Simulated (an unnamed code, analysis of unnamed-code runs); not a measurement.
## LiCl (Fm-3m): V_Cl (F centre), q = 0

Wanted: the geometry of V_Cl (F centre) at charge 0 in LiCl (Fm-3m), and the states that it brings. We take a cell of 64 host atoms with 1 Cl taken out.

Main program and level: unnamed code; plane-wave PAW DFT, LDA; relaxation and single points of a defect supercell.

## Step 1: Starting point

The cell holds 63 atoms: 32 Li and 31 Cl. Cell: a = 9.929 Å, b = 9.929 Å, c = 9.929 Å, α = 90.0°, β = 90.0°, γ = 90.0°. It derives from LiCl (space group Fm-3m). Nearest the centre at fractional (0.250, 0.500, 0.500): Li27 at 2.48 Å, Li56 at 2.48 Å, Li25 at 2.48 Å, Li19 at 2.48 Å, Li12 at 2.48 Å, Li28 at 2.48 Å, Cl31 at 3.51 Å, Cl21 at 3.51 Å.

Known beforehand: the electronic dielectric constant, 3.15, and the static one, 9.36, computed on the host (DFPT, PBEsol, on the LDA cell), and a cell off the functional's own equilibrium shifts the ionic part.

The cell's shortest repeat is 9.9 Å.

The total moment is held at 1 μB.

## Step 2: Relaxing the atoms, LDA

Random displacements of about 0.05 Å break the site symmetry at the start, so that the relaxation can reach a distorted minimum if there is one. Forces are taken at the zone centre alone. The electron count is odd, so at least one spin is unpaired; this run locks the moment at 1 μB.

Contents of q0_M1.relax_smeared/input.yaml:

```yaml
crystal:
  lattice:
    - [9.92897872, 0.0, 0.0]
    - [0.0, 9.92897872, 0.0]
    - [0.0, 0.0, 9.92897872]
  atoms:
    - { symbol: Li, position: [0.0, 0.0, 0.0] }
    - { symbol: Li, position: [0.0, 0.25, 0.25] }
    - { symbol: Li, position: [0.25, 0.0, 0.25] }
    - { symbol: Li, position: [0.25, 0.25, 0.0] }
    - { symbol: Cl, position: [0.0, 0.0, 0.25] }
    - { symbol: Cl, position: [0.0, 0.25, 0.0] }
    - { symbol: Cl, position: [0.25, 0.0, 0.0] }
    - { symbol: Cl, position: [0.25, 0.25, 0.25] }
    - { symbol: Li, position: [0.0, 0.0, 0.5] }
    - { symbol: Li, position: [0.0, 0.25, 0.75] }
    - { symbol: Li, position: [0.25, 0.0, 0.75] }
    - { symbol: Li, position: [0.25, 0.25, 0.5] }
    - { symbol: Cl, position: [0.0, 0.0, 0.75] }
    - { symbol: Cl, position: [0.0, 0.25, 0.5] }
    - { symbol: Cl, position: [0.25, 0.0, 0.5] }
    - { symbol: Cl, position: [0.25, 0.25, 0.75] }
    - { symbol: Li, position: [0.0, 0.5, 0.0] }
    - { symbol: Li, position: [0.0, 0.75, 0.25] }
    - { symbol: Li, position: [0.25, 0.5, 0.25] }
    - { symbol: Li, position: [0.25, 0.75, 0.0] }
    - { symbol: Cl, position: [0.0, 0.5, 0.25] }
    - { symbol: Cl, position: [0.0, 0.75, 0.0] }
    - { symbol: Cl, position: [0.25, 0.5, 0.0] }
    - { symbol: Cl, position: [0.25, 0.75, 0.25] }
    - { symbol: Li, position: [0.0, 0.5, 0.5] }
    - { symbol: Li, position: [0.0, 0.75, 0.75] }
    - { symbol: Li, position: [0.25, 0.5, 0.75] }
    - { symbol: Li, position: [0.25, 0.75, 0.5] }
    - { symbol: Cl, position: [0.0, 0.5, 0.75] }
    - { symbol: Cl, position: [0.0, 0.75, 0.5] }
    - { symbol: Cl, position: [0.25, 0.75, 0.75] }
    - { symbol: Li, position: [0.5, 0.0, 0.0] }
    - { symbol: Li, position: [0.5, 0.25, 0.25] }
    - { symbol: Li, position: [0.75, 0.0, 0.25] }
    - { symbol: Li, position: [0.75, 0.25, 0.0] }
    - { symbol: Cl, position: [0.5, 0.0, 0.25] }
    - { symbol: Cl, position: [0.5, 0.25, 0.0] }
    - { symbol: Cl, position: [0.75, 0.0, 0.0] }
    - { symbol: Cl, position: [0.75, 0.25, 0.25] }
    - { symbol: Li, position: [0.5, 0.0, 0.5] }
    - { symbol: Li, position: [0.5, 0.25, 0.75] }
    - { symbol: Li, position: [0.75, 0.0, 0.75] }
    - { symbol: Li, position: [0.75, 0.25, 0.5] }
    - { symbol: Cl, position: [0.5, 0.0, 0.75] }
    - { symbol: Cl, position: [0.5, 0.25, 0.5] }
    - { symbol: Cl, position: [0.75, 0.0, 0.5] }
    - { symbol: Cl, position: [0.75, 0.25, 0.75] }
    - { symbol: Li, position: [0.5, 0.5, 0.0] }
    - { symbol: Li, position: [0.5, 0.75, 0.25] }
    - { symbol: Li, position: [0.75, 0.5, 0.25] }
    - { symbol: Li, position: [0.75, 0.75, 0.0] }
    - { symbol: Cl, position: [0.5, 0.5, 0.25] }
    - { symbol: Cl, position: [0.5, 0.75, 0.0] }
    - { symbol: Cl, position: [0.75, 0.5, 0.0] }
    - { symbol: Cl, position: [0.75, 0.75, 0.25] }
    - { symbol: Li, position: [0.5, 0.5, 0.5] }
    - { symbol: Li, position: [0.5, 0.75, 0.75] }
    - { symbol: Li, position: [0.75, 0.5, 0.75] }
    - { symbol: Li, position: [0.75, 0.75, 0.5] }
    - { symbol: Cl, position: [0.5, 0.5, 0.75] }
    - { symbol: Cl, position: [0.5, 0.75, 0.5] }
    - { symbol: Cl, position: [0.75, 0.5, 0.5] }
    - { symbol: Cl, position: [0.75, 0.75, 0.75] }
  host:
    repeats: [2, 2, 2]
    atoms:
      - { symbol: Li, position: [0.0, 0.0, 0.0] }
      - { symbol: Li, position: [0.0, 0.5, 0.5] }
      # ... 6 more atoms of the perfect host
basis:
  ecutwfc: 420
  xc_grid: 2
hamiltonian:
  xc: lda
kpoints:
  mp_grid: { grid: [1, 1, 1] }
magnetization:
  spin_polarized: true
  initial_magnetization: 1
  spin_locking: { lock_magnetization: hard }
scf:
  occupations: { method: fermi_dirac, width: 0.01 }
  max_iter: 60
output:
  forces: true
  charged_corrections:
    epsilon: 3.15
    static_epsilon: 9.36
    defect_position: [0.25, 0.5, 0.5]
relax:
  f_tol: 0.01
  max_steps: 80
  random_displacement: { amplitude: 0.05, seed: 7305 }
checkpoint:
  write: "../q0_M1.relax_smeared.run"
  compress: false
  write_wavefunctions: true
  write_every: 100000
```

Command:

```
dft run input.yaml --threads 4 --pin off --max-ram 7536MiB --backend cpu --events-out ev --progress --plain --runs-dir out
```

Numbers of over 12 decimals in the logs are rounded to 6 here.

What it wrote:

```text
[... repeated set-up lines and file paths are left out, and long positions are rounded to six places ...]
Engine: dft, aarch64-unknown-linux-gnu
Pseudopotentials: kind: paw
Pseudopotential: Li, paw, valence charge 3, recommended cutoff 420 eV (normal), Li.paw
Pseudopotential: Cl, paw, valence charge 7, recommended cutoff 420 eV (normal), Cl.paw
Functional definition: SPW92
  exchange = slater_x
  correlation = pw_c
Crystal: 63 atoms, lattice volume = 978.845 Å³
Basis set: ecut = 420 eV, 19213 PW (Γ), exchange–correlation on 144×144×144 points (8 copies of the dense FFT grid, shifted against one another)
Bands: 220, of which v1, the nominal top of the filled ones, is band 157 counted from 1 (156 counted from 0)
Symmetry: 1 space group operations
k-points: 1
Non-local potential: Li, projectors of the file, l = 0: 3, l = 1: 2, l = 2: 1
Non-local potential: Cl, projectors of the file, l = 0: 2, l = 1: 2, l = 2: 2
PAW form: soft (Blöchl's): semilocal exchange-correlation on the pseudo side does not see the compensation charge
PAW frozen core: Cl, regenerated for the run's functional, and the local potential with it (the file was generated under x = pbe(κ = 0.804, μ = 0.219515), c = pbe(β = 0.066725))
PAW one-centre angular grid: Li, 110 points (default); XC on 64 Gauss nodes
PAW one-centre angular grid: Cl, 110 points (default); XC on 64 Gauss nodes
Initial density: superposition of atomic densities (chi_scale 0.1, normalization cell, long waves kept (reshape's long-wave potential 0.21 eV rms))
Starting moments: Σ|m| = 1 μB on 63 of 63 sites
Initial wavefunctions: pseudopotential atomic-orbital guess
Functional: x = slater, c = lda
iter 1 solved again at ethr=2.22e-3 eV; its pass at ethr=3.10e-3 eV (dr2=6.93e0 eV) is discarded
SCF iter   1: F=—  HF=-38935.643071 eV  |F-HF|=—  |Δ(HF+E_count)|=         —  Δρ=1.48e-2 (↑1.28e-2 ↓1.48e-2)  dr2=6.95e0  dr2_m=4.95e-2  M=1.000 μB ∫|m|=1.008 μB  β_m=0.30  ethr=2.22e-3  ⟨swp⟩=2.5  Hψ=3273  notcnv=0
preconditioner: auto → Resta (q_TF=auto, 2.256 Å⁻¹)  ε∞=3.2  [insulator: Δε(μ)=2.654 eV  Ē_g=12.752 eV  σ=0.010 eV  W_gap=1.00  n_scr=178 (ndim 8)  ℏωp=18.7 eV  f_vac=0.000  D(μ)=0.00/eV (n_scr^D=0)  ε∞_Penn≈3.2]
spin=Collinear: Resta preconditioning applied to the charge; magnetization (m = ρ↑ − ρ↓) channel mixes plain (no charge-response kernel on spin).
SCF iter   2: F=—  HF=-38934.767750 eV  |F-HF|=—  |Δ(HF+E_count)|=   8.75e-1  Δρ=1.07e-2 (↑9.29e-3 ↓1.07e-2)  dr2=3.61e0  dr2_m=2.56e-2  M=1.000 μB ∫|m|=1.010 μB  β_m=0.65  ethr=2.22e-3  ⟨swp⟩=2.0  Hψ=567  notcnv=0
SCF iter   3: F=—  HF=-38933.708959 eV  |F-HF|=—  |Δ(HF+E_count)|=    1.06e0  Δρ=1.15e-3 (↑1.13e-3 ↓1.15e-3)  dr2=6.76e-2  dr2_m=5.70e-5  M=1.000 μB ∫|m|=1.020 μB  β_m=0.73  ethr=1.15e-3  ⟨swp⟩=4.0  Hψ=984  notcnv=0  defer=59
SCF iter   4: F=—  HF=-38933.702012 eV  |F-HF|=—  |Δ(HF+E_count)|=   6.95e-3  Δρ=3.52e-4 (↑3.01e-4 ↓3.52e-4)  dr2=2.50e-3  dr2_m=3.67e-5  M=1.000 μB ∫|m|=1.020 μB  β_m=0.87  ethr=2.16e-5  ⟨swp⟩=3.0  Hψ=715  notcnv=0  defer=118
SCF iter   5: F=—  HF=-38933.708208 eV  |F-HF|=—  |Δ(HF+E_count)|=   6.20e-3  Δρ=3.57e-5 (↑3.03e-5 ↓3.57e-5)  dr2=6.09e-5  dr2_m=8.16e-7  M=1.000 μB ∫|m|=1.018 μB  β_m=0.87  ethr=7.99e-7  ⟨swp⟩=3.5  Hψ=541  notcnv=0  defer=118
SCF iter   6: F=—  HF=-38933.709124 eV  |F-HF|=—  |Δ(HF+E_count)|=   9.16e-4  Δρ=9.37e-6 (↑8.19e-6 ↓9.37e-6)  dr2=5.09e-6  dr2_m=7.34e-8  M=1.000 μB ∫|m|=1.018 μB  β_m=0.93  ethr=1.95e-8  ⟨swp⟩=2.0  Hψ=621  notcnv=0  defer=118
SCF iter   7: F=-38933.709125 eV  HF=-38933.709126 eV  |F-HF|=1.46e-7  |Δ(HF+E_count)|=   1.17e-6  Δρ=1.97e-6 (↑1.85e-6 ↓1.97e-6)  dr2=3.06e-7  dr2_m=8.83e-10  M=1.000 μB ∫|m|=1.018 μB  ethr=7.99e-10  ⟨swp⟩=3.5  Hψ=1009  notcnv=0
SCF 1 converged in 7 iterations: F = -38933.709125 eV  dr2 = 3.06e-7
  greatest PAW one-centre occupation: 1.000 electrons in one spin orbital (limit 2), on the Li atom at site 34 (counted from 0), in its partial waves of l = 0
relax step   1: F+E_penalty+E_count = -38933.70912542 eV  Δ(F+E_penalty+E_count) = +0.000e0 eV  max|allowed force component| = 2.473e-1 eV/Å  Δτ_max = 0.0000 Å  (7 SCF iters, dr2 threshold 2.50e-6 eV, accepted)
[... the SCF cycles and remarks between the steps are left out from here to the last step ...]
relax step   2: F+E_penalty+E_count = -38933.85576272 eV  Δ(F+E_penalty+E_count) = -1.466e-1 eV  max|allowed force component| = 1.123e-1 eV/Å  Δτ_max = 0.0803 Å  (5 SCF iters, dr2 threshold 3.82e-6 eV, accepted)
relax step   3: F+E_penalty+E_count = -38933.92253811 eV  Δ(F+E_penalty+E_count) = -6.678e-2 eV  max|allowed force component| = 6.259e-3 eV/Å  Δτ_max = 0.0756 Å  (6 SCF iters, dr2 threshold 7.88e-7 eV, accepted)
iter 1 solved again at ethr=1.98e-11 eV; its pass at ethr=3.10e-3 eV (dr2=6.20e-8 eV) is discarded
SCF iter   1: F=—  HF=-38933.922538 eV  |F-HF|=—  |Δ(HF+E_count)|=         —  Δρ=1.35e-6 (↑1.20e-6 ↓1.35e-6)  dr2=6.15e-8  dr2_m=3.87e-10  M=1.000 μB ∫|m|=1.019 μB  β_m=0.30  ethr=1.98e-11  ⟨swp⟩=1.0  Hψ=1218  notcnv=0  defer=117
SCF iter   2: F=-38933.922538 eV  HF=-38933.922538 eV  |F-HF|=2.90e-9  |Δ(HF+E_count)|=   1.58e-9  Δρ=9.30e-7 (↑8.27e-7 ↓9.30e-7)  dr2=2.69e-8  dr2_m=2.02e-10  M=1.000 μB ∫|m|=1.019 μB  ethr=1.97e-11  ⟨swp⟩=3.0  Hψ=844  notcnv=0
SCF 4 converged in 2 iterations: F = -38933.922538 eV  dr2 = 2.69e-8
relax step   4: F+E_penalty+E_count = -38933.92253812 eV  Δ(F+E_penalty+E_count) = -1.285e-8 eV  max|allowed force component| = 6.261e-3 eV/Å  Δτ_max = 0.0000 Å  (2 SCF iters, accepted)
NSCF: frozen V_eff on 1 k-points
the band table was solved once a step of the walk had ended and its energy, with any forces and stress, was formed, with the checks that follow a solve (2251 applications of the Hamiltonian). They found nothing against the state; [...]
SCF converged after 2 iterations
Magnetization: 1.0000 μB (157.0000 up, 156.0000 down)
Absolute magnetization: 1.0176 μB (∫|ρ↑−ρ↓|, with the PAW one-centre terms)
Spin contamination: 0.0009 ħ² per cell (⟨S²⟩ above its minimum at these occupations)
Per-site moments (μB) at R_I (Å): [(0.000119096, 1.022834), (2.9937524462965256e-5, 1.022270), (0.0013241, 1.020429), [... 60 left out ...]
Free energy (F): -38933.922538 eV
Harris-Foulkes:  -38933.922538 eV  (|F-HF|=2.90e-9)
Internal energy: -38933.922538 eV  (E = F + TS)
E sigma→0 (E₀):  -38933.922538 eV
Fermi energy:    6.787831 (↑ 7.548345, ↓ 4.685017) eV
--- Per-component energies (eV) ---
  E_band       = -3106.440217
  E_kinetic    = 5740.657800
  E_local      = -9972.467820  (includes V_loc(G=0)·N_el)
  E_nonlocal   = -116.834653
  E_hartree    = 2902.385317
  E_xc         = -3652.938202
  E_vxc        = -4247.172162  (∫ρ·V_xc dr)
  E_paw        = -19978.852973  (= ΣΔE_a)
  E_vpaw       = -315.398354  (= ΣTr[D̂ρ^β])
  E_aug_tail   = 0.003584  (compensation charges beyond the density's cutoff)
  E_ewald      = -13861.780834
  E_core_change = 5.905244  (= ΣΔE_core)
  E_smearing   = -0.000000  (= −TS)
  E_closure    = 0.000000  (closes the sum)
  Σ components = -38933.922538   (vs F -38933.922538, Δ=0.00e0)
--- Forces (eV/Å), atoms counted from 1 ---
  atom   1  Li     0.00086863    -0.00312638    -0.00338954
  atom   2  Li    -0.00219434    -0.00356004    -0.00012553
  [... 9 atoms left out ...]
  atom  12  Li     0.00308736    -0.00025166    -0.00032621
  [... 6 atoms left out ...]
  atom  19  Li    -0.00386593     0.00400652    -0.00067962
  [... 1 atom left out ...]
  atom  21  Cl    -0.00056698    -0.00302469    -0.00038361
  [... 2 atoms left out ...]
  atom  24  Cl    -0.00055648     0.00051075     0.00206030
  atom  25  Li     0.00024596     0.00101034     0.00161359
  [... 1 atom left out ...]
  atom  27  Li     0.00385994    -0.00090435     0.00626089
  atom  28  Li     0.00325846     0.00283135     0.00398796
  [... 2 atoms left out ...]
  atom  31  Cl    -0.00124709    -0.00309753    -0.00082000
  [... 24 atoms left out ...]
  atom  56  Li     0.00524977     0.00048583    -0.00070602
  [... 3 atoms left out ...]
  atom  60  Cl    -0.00148249    -0.00012230    -0.00057224
  [... 3 atoms left out ...]
  max |Σ_I F_I| component: 6.99e-6 eV/Å
--- Band table (eV) ---
  k-point 0 ↑: bands = ["-40.1368", "-40.1342", "-40.1339", "-40.1336", [... 212 left out ...] "12.1542", "12.1545", "12.1592", "12.1656"]
  k-point 0 ↓: bands = ["-40.1362", "-40.1338", "-40.1335", "-40.1332", [... 212 left out ...] "12.1674", "12.1681", "12.1685", "12.1693"]
--- Relaxed structure (4 steps of the walk, 4 accepted, 0 SCFs on fresh bases) ---
  F+E_penalty+E_count = -38933.92253812 eV   max|allowed force component| = 6.261e-3 eV/Å
  atoms:
    - { symbol: Li, position: [0.000833, 0.000684, 0.000692] }
    - { symbol: Li, position: [0.001029, 0.250867, 0.250646] }
    [... 9 atoms left out ...]
    - { symbol: Li, position: [0.250211, 0.251065, 0.500443] }
    [... 6 atoms left out ...]
    - { symbol: Li, position: [0.250975, 0.500065, 0.251061] }
    [... 1 atom left out ...]
    - { symbol: Cl, position: [0.002084, 0.500466, 0.251576] }
    [... 2 atoms left out ...]
    - { symbol: Cl, position: [0.250655, 0.748933, 0.251432] }
    - { symbol: Li, position: [0.001108, 0.500248, 0.500113] }
    [... 1 atom left out ...]
    - { symbol: Li, position: [0.250229, 0.500475, 0.748690] }
    - { symbol: Li, position: [0.250246, 0.749268, 0.499896] }
    [... 2 atoms left out ...]
    - { symbol: Cl, position: [0.250495, 0.749216, 0.748839] }
    [... 24 atoms left out ...]
    - { symbol: Li, position: [0.499011, 0.500371, 0.500342] }
    [... 3 atoms left out ...]
    - { symbol: Cl, position: [0.499134, 0.500427, 0.748977] }
    [... 3 atoms left out ...]
```

Run time: 36 s. Hardware: 4 threads of Arm Neoverse V1, shared host; peak memory 1.4 GiB; 2.3 min of CPU time.

The steps of the relaxation:

```csv
step,energy less that of the first step (eV),largest force component (eV/Å)
1,0.0000,0.2473
2,-0.1466,0.1123
3,-0.2134,0.0063
4,-0.2134,0.0063
```

The atoms that moved most (Å, from the sites as typed, ahead of the random displacement, the mean shift of all atoms taken out):

```csv
atom,dx,dy,dz,length
Cl21,0.015,0.001,0.012,0.020
Cl60,-0.014,0.001,-0.013,0.019
Cl29,0.012,0.000,-0.015,0.019
Cl16,0.001,0.014,-0.012,0.019
Cl8,0.001,0.012,0.014,0.019
Cl31,0.000,-0.011,-0.015,0.019
Cl45,-0.014,0.012,0.001,0.019
Cl61,-0.014,-0.012,0.000,0.018
```

The largest force component ends at 0.0063 eV/Å, within the tolerance of 0.01 eV/Å. The energy fell by 0.21 eV, counted from the randomly displaced start.

Neighbours of the ideal centre at the end:

```csv
atom,distance (Å)
Li27,2.469
Li25,2.471
Li12,2.472
Li19,2.472
Li56,2.472
Li28,2.475
Cl21,3.485
Cl14,3.486
Cl8,3.487
Cl29,3.490
Cl30,3.491
Cl16,3.492
Cl24,3.493
Cl45,3.493
Cl52,3.494
Cl31,3.497
```

(Part 1 of 2 ends here.)

[Logs are printed without paths, hosts, clocks, repeated set-up lines and the standing remarks that a program may print on its own settings, such as how far it seeks lower states.]

[Hosts, paths, dates, database ids (printed as entryN), source tags and the programs' standing remarks are cut or masked in the printed files.]

[A defect's name tells the site on which it was built; relaxed atoms can leave that site.]

[For some hosts the program warned that the k-mesh of the response run may be too coarse for force constants and the static dielectric constant; such warnings are not shown here.]
